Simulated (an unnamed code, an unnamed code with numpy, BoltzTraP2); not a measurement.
# Carriers in N, part 4 of 4

How do electrons and holes move in N? Find the band edges, their curvature and the transport coefficients against doping.

unnamed code; DFT LDA, scalar-relativistic, plane waves, PAW.

So far, gap on the ground-state mesh (eV): step 2 (a first look on a coarse mesh) 6.90; step 3 (rough relaxation) 6.68; step 4 (relaxing the structure) 6.37; step 6 (tighter thresholds) 6.41; step 10 (curvature at the band edges) 6.41.

### 12. The same bands in BoltzTraP2 (continued)

Resolved: 1.6 or more steps of the interpolation mesh to the thermal or Fermi wavevector, and some 400 points in the thermal shell; interpolated between the rows of .condtens and .halltens to the stated doping; y agrees with x. Transport, by row, the first 40 of 48 rows:

| T (K) | doping (cm^-3, + holes) | mu - E_VBM (eV) | S x (uV/K) | S z (uV/K) | sigma/tau x (1/(Ω m s)) | sigma/tau z (1/(Ω m s)) | kappa_e/tau x (W/(m K s)) | kappa_e/tau z (W/(m K s)) | R_H xyz, B along z (cm³/C) | resolved by the mesh |
| --- | --- | --- | --- | --- | --- | --- | --- | --- | --- | --- |
| 200 | -1.00e21 | 6.449 | -99.9 | -106.3 | 1.01e19 | 2.81e19 | 3.77e13 | 1.01e14 | 3.00e-4 | no |
| 200 | -3.00e20 | 6.411 | -193.6 | -207.2 | 3.18e18 | 8.23e18 | 1.05e13 | 2.65e13 | -0.00139 | yes |
| 200 | -1.00e20 | 6.387 | -283.8 | -300.6 | 1.08e18 | 2.69e18 | 3.47e12 | 8.59e12 | -0.00701 | yes |
| 200 | -3.00e19 | 6.365 | -385.5 | -403.6 | 3.28e17 | 8.01e17 | 1.04e12 | 2.56e12 | -0.027 | yes |
| 200 | -1.00e19 | 6.346 | -479.5 | -498 | 1.10e17 | 2.66e17 | 3.48e11 | 8.51e11 | -0.0843 | yes |
| 200 | -1.00e18 | 6.306 | -677.5 | -696.2 | 1.10e16 | 2.66e16 | 3.47e10 | 8.49e10 | -0.858 | yes |
| 200 | 1.00e18 | 0.106 | 726.6 | 703.1 | 1.59e15 | 2.94e16 | 5.40e9 | 8.92e10 | 6.8 | yes |
| 200 | 1.00e19 | 0.0661 | 528.2 | 504.8 | 1.60e16 | 2.94e17 | 5.45e10 | 8.96e11 | 0.68 | yes |
| 200 | 3.00e19 | 0.0468 | 433.4 | 410.3 | 4.81e16 | 8.83e17 | 1.65e11 | 2.70e12 | 0.226 | yes |
| 200 | 1.00e20 | 0.0246 | 329.3 | 306.8 | 1.63e17 | 2.95e18 | 5.63e11 | 9.12e12 | 0.0677 | yes |
| 200 | 3.00e20 | 0.0015 | 233.7 | 212.2 | 5.10e17 | 8.93e18 | 1.81e12 | 2.88e13 | 0.0223 | yes |
| 200 | 1.00e21 | -0.0352 | 130.7 | 114.5 | 1.92e18 | 2.98e19 | 7.43e12 | 1.13e14 | 0.00652 | yes |
| 400 | -1.00e21 | 6.438 | -154.5 | -153.9 | 9.83e18 | 2.73e19 | 6.55e13 | 1.67e14 | 8.34e-4 | yes |
| 400 | -3.00e20 | 6.381 | -255.2 | -258.9 | 3.02e18 | 8.21e18 | 1.84e13 | 4.60e13 | 0.00134 | yes |
| 400 | -1.00e20 | 6.338 | -349.1 | -354.1 | 1.02e18 | 2.73e18 | 6.00e12 | 1.49e13 | 0.00264 | yes |
| 400 | -3.00e19 | 6.296 | -452.5 | -458.1 | 3.06e17 | 8.19e17 | 1.79e12 | 4.44e12 | 0.00712 | yes |
| 400 | -1.00e19 | 6.257 | -547.1 | -552.8 | 1.02e17 | 2.73e17 | 5.95e11 | 1.48e12 | 0.0199 | yes |
| 400 | -1.00e18 | 6.178 | -745.4 | -751.2 | 1.02e16 | 2.73e16 | 5.92e10 | 1.47e11 | 0.192 | yes |
| 400 | 1.00e18 | 0.2364 | 784.3 | 762.9 | 1.89e15 | 2.91e16 | 1.16e10 | 1.67e11 | 6.4 | yes |
| 400 | 1.00e19 | 0.1569 | 585.8 | 564.6 | 1.89e16 | 2.91e17 | 1.16e11 | 1.68e12 | 0.64 | yes |
| 400 | 3.00e19 | 0.1187 | 491.1 | 470 | 5.69e16 | 8.73e17 | 3.50e11 | 5.06e12 | 0.213 | yes |
| 400 | 1.00e20 | 0.0759 | 387.1 | 366.2 | 1.91e17 | 2.91e18 | 1.18e12 | 1.70e13 | 0.0637 | yes |
| 400 | 3.00e20 | 0.0344 | 291.9 | 271.7 | 5.81e17 | 8.71e18 | 3.63e12 | 5.22e13 | 0.0211 | yes |
| 400 | 1.00e21 | -0.0204 | 187.2 | 169.3 | 2.02e18 | 2.87e19 | 1.31e13 | 1.86e14 | 0.00617 | yes |
| 600 | -1.00e21 | 6.419 | -187.8 | -184.8 | 9.60e18 | 2.62e19 | 8.97e13 | 2.36e14 | 0.00129 | yes |
| 600 | -3.00e20 | 6.341 | -290.3 | -289.3 | 2.93e18 | 7.96e18 | 2.56e13 | 6.62e13 | 0.00325 | yes |
| 600 | -1.00e20 | 6.281 | -384.7 | -384.3 | 9.80e17 | 2.66e18 | 8.41e12 | 2.16e13 | 0.00881 | yes |
| 600 | -3.00e19 | 6.217 | -488.3 | -488.2 | 2.95e17 | 7.98e17 | 2.51e12 | 6.44e12 | 0.0282 | yes |
| 600 | -1.00e19 | 6.16 | -583 | -583 | 9.83e16 | 2.66e17 | 8.35e11 | 2.14e12 | 0.0838 | yes |
| 600 | -1.00e18 | 6.04 | -781.3 | -781.3 | 9.83e15 | 2.66e16 | 8.30e10 | 2.13e11 | 0.833 | yes |
| 600 | 1.00e18 | 0.3782 | 813.6 | 801.7 | 1.94e15 | 2.75e16 | 1.48e10 | 2.45e11 | 5.57 | yes |
| 600 | 1.00e19 | 0.259 | 615.3 | 603.3 | 1.94e16 | 2.75e17 | 1.49e11 | 2.47e12 | 0.557 | yes |
| 600 | 3.00e19 | 0.2019 | 520.6 | 508.7 | 5.83e16 | 8.25e17 | 4.49e11 | 7.41e12 | 0.186 | yes |
| 600 | 1.00e20 | 0.1385 | 416.7 | 405.1 | 1.95e17 | 2.75e18 | 1.50e12 | 2.48e13 | 0.0555 | yes |
| 600 | 3.00e20 | 0.0785 | 321.5 | 310.7 | 5.87e17 | 8.20e18 | 4.55e12 | 7.55e13 | 0.0183 | yes |
| 600 | 1.00e21 | 0.0047 | 216.6 | 208.8 | 1.98e18 | 2.68e19 | 1.56e13 | 2.62e14 | 0.00525 | yes |
| 800 | -1.00e21 | 6.394 | -211.2 | -209 | 9.37e18 | 2.53e19 | 1.11e14 | 3.04e14 | 0.00169 | yes |
| 800 | -3.00e20 | 6.296 | -314.4 | -312.8 | 2.85e18 | 7.70e18 | 3.21e13 | 8.66e13 | 0.00479 | yes |
| 800 | -1.00e20 | 6.217 | -408.9 | -407.6 | 9.53e17 | 2.58e18 | 1.06e13 | 2.84e13 | 0.0136 | yes |
| 800 | -3.00e19 | 6.132 | -512.6 | -511.4 | 2.86e17 | 7.74e17 | 3.16e12 | 8.49e12 | 0.0445 | yes |

Where its mesh resolves the carriers it lies within 1 µV/K of the own sums, in the mean over directions.

### 13. Transport again, with the gap or the interpolation changed

Another number of star functions tests whether the interpolation has settled.

This step: DFT LDA, scalar-relativistic, plane waves, PAW (unnamed code with numpy post-processing).

This step gave:

* hole density-of-states mass at 300 K: 9.16 m_e, all valleys

Mean of the diagonal. The Seebeck coefficient by n-type doping:

| n-type doping (cm^-3) | 300 K (μV/K) | 600 K (μV/K) | 900 K (μV/K) |
| --- | --- | --- | --- |
| 1.0e17 | -922 | -980 | -1014 |
| 1.0e18 | -723 | -782 | -815 |
| 3.0e18 | -628 | -687 | -720 |
| 1.0e19 | -525 | -583 | -617 |
| 3.0e19 | -430 | -488 | -522 |
| 1.0e20 | -327 | -385 | -418 |
| 3.0e20 | -233 | -290 | -324 |
| 1.0e21 | -133 | -187 | -220 |

Mean of the diagonal. Table of Seebeck coefficient by p-type doping:

| p-type doping (cm^-3) | 300 K (μV/K) | 600 K (μV/K) | 900 K (μV/K) |
| --- | --- | --- | --- |
| 1.0e17 | 953 | 1009 | 1040 |
| 1.0e18 | 754 | 810 | 841 |
| 3.0e18 | 660 | 716 | 747 |
| 1.0e19 | 556 | 612 | 643 |
| 3.0e19 | 461 | 517 | 548 |
| 1.0e20 | 357 | 413 | 444 |
| 3.0e20 | 262 | 318 | 350 |
| 1.0e21 | 158 | 214 | 246 |

Settings: bands on 18×18×8 points, 514 star functions (2 a point), sums on 81×81×40; no shift of the gap.

For p-type 1e18 cm⁻³ at 900 K the Seebeck coefficient goes from 841 to 841 µV/K.

### 14. A request that does not fit

In this try the input is made faulty on purpose, to show what that does.

An input tried on the way.

This step: DFT LDA, scalar-relativistic, plane waves, PAW (unnamed code).

Contents of input.yaml:

```yaml
crystal:
  lattice:
    - [3.5166833696, -2.436e-07, 0.0]
    - [-1.7583414738, 3.045537257, 0.0]
    - [0.0, 0.0, 6.8468153551]
  atoms:
    - { symbol: "N", position: [0.3333333333, 0.6666666667, 0.3298963516] }
    - { symbol: "N", position: [0.3333333333, 0.6666666667, 0.1701036484] }
    - { symbol: "N", position: [0.6666666667, 0.3333333333, 0.8298963516] }
    - { symbol: "N", position: [0.6666666667, 0.3333333333, 0.6701036484] }
kpoints:
  mp_grid: { grid: [10, 10, 4] }
hamiltonian:
  xc: lda
scf:
  occupations: { method: fixed }
output:
  forces: true
  stress: true
  eigenvalues: true
phonons:
  electrical_resistivity: { temperatures: [300] }
  qmesh: [2, 2, 2]
```

Started as:

```console
$ dft run input.yaml --threads 2 --pin off --max-ram 5120MiB --backend cpu --events-out ev --progress --plain --runs-dir out
```

Numbers of over 12 decimals in the logs are rounded to 6 here.

The program printed:

```text
Error: phonons.electrical_resistivity with scf.occupations: <method: fixed | width below 1e-15 eV> — under fixed occupations no state is partly filled, and the resistivity is of the states about the Fermi level of a metal; use a smeared scf.occupations method, or remove phonons.electrical_resistivity
```

Elapsed: 0.01 s, on 2 threads of Arm Neoverse V1, shared host; peak memory 0.22 GiB.

The input was rejected at the start.

The program's message: “Error: phonons.electrical_resistivity with scf.occupations: <method: fixed | width below 1e-15 eV> — under fixed occupations no state is partly filled, and the resistivity is of the states about the F …”

The fault put into the input: a metal's resistivity asked of a crystal with a gap.

### 15. Another input tried, k-mesh 10×10×4

In this try the input is made faulty on purpose, to show what that does.

input.yaml, as its differences from that of step 14:

```diff
@@ -20,4 +20,2 @@
   eigenvalues: true
-phonons:
-  electrical_resistivity: { temperatures: [300] }
-  qmesh: [2, 2, 2]
+  boltztrap: { nscf_kmesh: [0, 12, 12] }
```

The program printed:

```text
Error: YAML parse error: error: line 21 column 29: invalid value: integer `0`, expected a nonzero u8
  --> <input>:21:29
   |
19 |   stress: true
20 |   eigenvalues: true
21 |   boltztrap: { nscf_kmesh: [0, 12, 12] }
   |                             ^ invalid value: integer `0`, expected a nonzero u8
```

Run time: 0.01 s. Hardware: 2 threads; peak memory 0.22 GiB.

The input was rejected at the start.

The program's message: “Error: YAML parse error: error: line 21 column 29: invalid value: integer `0`, expected a nonzero u8
  --> <input>:21:29
   |
19 |   stress: true
20 |   eigenvalues: true
21 |   boltztrap: { nscf_kmes …”

The fault put into the input: a mesh division of zero.

### 16. Results

| Property | Result |
| --- | --- |
| gap | 6.399 eV, indirect |
| valence-band maximum | Γ–M at 0.11 |
| conduction-band minimum | M |
| electron masses (mₑ) | 1.16, 1.27, 14.4 |
| electron valleys | 3 |
| hole valleys | 6 |
| hole masses along [100], from the top branch down (mₑ) |  |
| hole masses along [001], from the top branch down (mₑ) | 0.91 |
| Seebeck coefficient at 300 K, n-type 1e19 cm⁻³ (x, y, z) | -521, -521, -532 µV/K |
| Seebeck coefficient at 300 K, p-type 1e19 cm⁻³ (x, y, z) | 563, 563, 542 µV/K |

What this shows: N has an indirect gap of 6.40 eV at this level, from Γ–M at 0.11 to M, with conductivity masses of 1.7 mₑ (from the curvature) for electrons and 2.6 mₑ (thermal average) for holes. The conduction valley is strongly anisotropic: its heaviest mass is 12 times its lightest. A second conduction valley lies only 0.003 eV higher, about kT at 300 K or less and within the error of the functional, so it shares the electrons and the place of the minimum is not settled. At 1e20 cm⁻³ and 300 K the power factor over τ is larger for electrons, by a factor of 1.3; equal relaxation times are assumed, which favours heavy bands. BoltzTraP2 and the finer own interpolation differ by 0 µV/K in the median over 12 shared points, 1 at most. Between 1e17 and 1e18 cm⁻³ the Seebeck coefficient of holes falls by 198 µV/K, the (k/e) ln 10 = 198 µV/K a decade of a non-degenerate gas. At 300 K and 1e18 cm⁻³ the holes give a Lorenz number of 1.49e-8 V²/K², against 1.86e-8 for one parabolic band: bands that are flat along one direction or narrow against kT pull it down (1.49e-8 in two dimensions). At 300 K and 1e18 cm⁻³ the electrons give a Lorenz number of 1.46e-8 V²/K², against 1.86e-8 for one parabolic band: bands that are flat along one direction or narrow against kT pull it down (1.49e-8 in two dimensions). Semilocal functionals usually give gaps that are too small, and light masses that are too light along with them. A zone-centre mode is imaginary: this structure is unstable and would distort.

[Launcher and loader lines and one remark on files are left out of these logs.]

[Logs are printed without paths, hosts, clocks, repeated set-up lines and the standing remarks that a program may print on its own settings, such as how far it seeks lower states.]

[Hosts, paths, dates, database ids (printed as entryN), source tags and the programs' standing remarks are cut or masked in the printed files.]
